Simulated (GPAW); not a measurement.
**CdI2 (P-3m1): changed settings of a GW run in GPAW**

Aim: change inputs of a GW run on CdI2 (P-3m1) and see what moves.

Program: GPAW 26.7.0. Level of theory: PBE and many-body steps on it, plane waves. Results are calculated unless marked as measured.

This is a report of a sequence of runs, with most program output left out.

**1. The structure**

Symmetry: P-3m1, No. 164, trigonal system. The conventional cell has a = 4.244 Å, b = 4.244 Å, c = 6.859 Å, α = 90.00°, β = 90.00°, γ = 120.00°. Cd has 6 I at 2.99 Å nearest. I has 3 Cd at 2.99 Å nearest. Farther neighbours and most contacts between anions are not listed.

As a file:

```cif
data_structure
_symmetry_space_group_name_H-M 'P 1'
_symmetry_Int_Tables_number 1
_cell_length_a 4.2440
_cell_length_b 4.2440
_cell_length_c 6.8590
_cell_angle_alpha 90.000
_cell_angle_beta 90.000
_cell_angle_gamma 120.000
_cell_volume 106.99
loop_
_atom_site_label
_atom_site_type_symbol
_atom_site_fract_x
_atom_site_fract_y
_atom_site_fract_z
_atom_site_occupancy
Cd1 Cd 0.00000 0.00000 0.00000 1
I2 I 0.33333 0.66667 0.24920 1
I3 I 0.66667 0.33333 0.75080 1
```

The cell and positions come from the Crystallography Open Database and are kept as given unless a step says otherwise. Spin-orbit coupling is left out unless a step names it.

**2. Base**

This step: GPAW 26.7.0; G0W0 on PBE, plane waves, PAW.

G0W0 replaces the xc potential by the self-energy, built once from these orbitals. Only a window of levels is corrected, while the sums run over the empty bands that the input names.

Contents of run.py:

```python
import json
import numpy as np
from gpaw.mpi import world
from gpaw.response.g0w0 import G0W0

gw = G0W0('full.gpw',
    filename='gw',
    kpts=[0, 1],
    bands=(11, 15),
    ecut=39,
    nbands=59,
    integrate_gamma='WS',
    ppa=True)
gw.calculate()
res = {mode: {k: v for k, v in r.items() if k != 'sigma_eskwn'}
       for mode, r in gw.all_results.items()}

if world.rank == 0:
    with open('result.json', 'w') as f:
        json.dump(res, f, default=lambda x: x.tolist())
```

Started as:

```sh
> mpirun -n 4 gpaw python run.py
```

It took 9.8 s on 4 MPI ranks of Arm Neoverse V1, shared host; peak memory 1.2 GiB.

Numbers from this step:

```yaml
g0w0_gap_on_the_points_computed: 3.775 eV
least_direct_g0w0_gap_on_the_computed_points: 3.870 eV
z_at_the_valence_top: 0.8037
z_at_the_conduction_bottom: 0.8233
starting_gap_on_the_mesh: 2.504 eV
k_of_the_valence_top: 0, 0, 0.5
k_of_the_conduction_bottom: 0, 0, 0
```

The gap on the mesh goes from 2.50 eV to 3.78 eV, a correction of +1.27 eV.

**3. Fewer bands**

run.py, as its differences from that of step 2:

```diff
@@ -9,4 +9,4 @@
     bands=(11, 15),
-    ecut=39,
-    nbands=59,
+    ecut=52,
+    nbands=17,
     integrate_gamma='WS',
```

Started as:

```sh
> mpirun -n 4 gpaw python run.py
```

Wall time 6.3 s (4 MPI ranks); peak memory 1.2 GiB; 25 s of CPU time.

Numbers from this step:

| Property | Result |
| --- | --- |
| G0W0 gap on the points computed | 4.738 eV |
| least direct G0W0 gap on the computed points | 4.799 eV |
| Z at the valence top | 0.8014 |
| Z at the conduction bottom | 0.8374 |
| starting gap on the mesh | 2.504 eV |
| k of the valence top | 0, 0, 0.5 |
| k of the conduction bottom | 0, 0, 0 |

**4. Response cutoff of 2 eV**

run.py, as its differences from that of step 3:

```diff
@@ -9,4 +9,4 @@
     bands=(11, 15),
-    ecut=52,
-    nbands=17,
+    ecut=2,
+    nbands=33,
     integrate_gamma='WS',
```

Started as:

```sh
> mpirun -n 4 gpaw python run.py
```

Wall time 15 s (4 MPI ranks); peak memory 1 GiB.

The run stopped with an error after 15 s.

The program's words: ValueError: zero-size array to reduction operation maximum which has no identity

The fault put into this input: response cutoff of 2 eV.

**5. Side by side**

Times are wall times on 4 MPI ranks of Arm Neoverse V1, shared host, good to a factor of about two.

```csv
run,mesh,bands,screening cutoff (eV),DFT gap (eV),gap on the mesh (eV),direct (eV),time
base,3×3×2,59,39,2.504,3.775,3.870,9.8 s
fewer bands,3×3×2,17,52,2.504,4.738,4.799,6.3 s
```

**6. Results**

```
base         : 3.775 eV
fewer bands  : 4.738 eV
known limits : not at the basis limit; no spin-orbit coupling; coarse k mesh
```

**Reading.** Fewer bands: +0.963 eV against base (keys changed: ecut_chi and nbands; the shift is their joint effect). Bands and cutoff are finite, so the gap is not at the basis limit. The miss can reach some tenths of an eV and take either sign; the mesh is an error of its own. These stock PAW sets were not made for GW; the filled d or f shell of I lies in the frozen core, which bears on start and correction. In the G0W0 runs levels were corrected at 2 k points alone, so a gap called «on the mesh» is the least over those, and an edge elsewhere would be missed. A denser mesh or path gives a starting gap of 2.40 eV: the GW mesh misses a band edge, so its gaps are not the fundamental one. The 3×3×2 mesh is coarse for this cell, which bears on the long-range parts of exchange and screening. The many-body steps are scalar-relativistic: spin-orbit coupling is not in them.

[Paths, hosts, dates, memory and timing lines, banners, echoed tables and standing remarks are left out of the program output.]

[Logs are printed without paths, hosts, clocks, repeated set-up lines and the standing remarks that a program may print on its own settings, such as how far it seeks lower states.]

[Runs of the session that timed out or met a known fault of the program may be left out.]

[Hosts, paths, dates, database ids (printed as entryN), source tags and the programs' standing remarks are cut or masked in the printed files.]
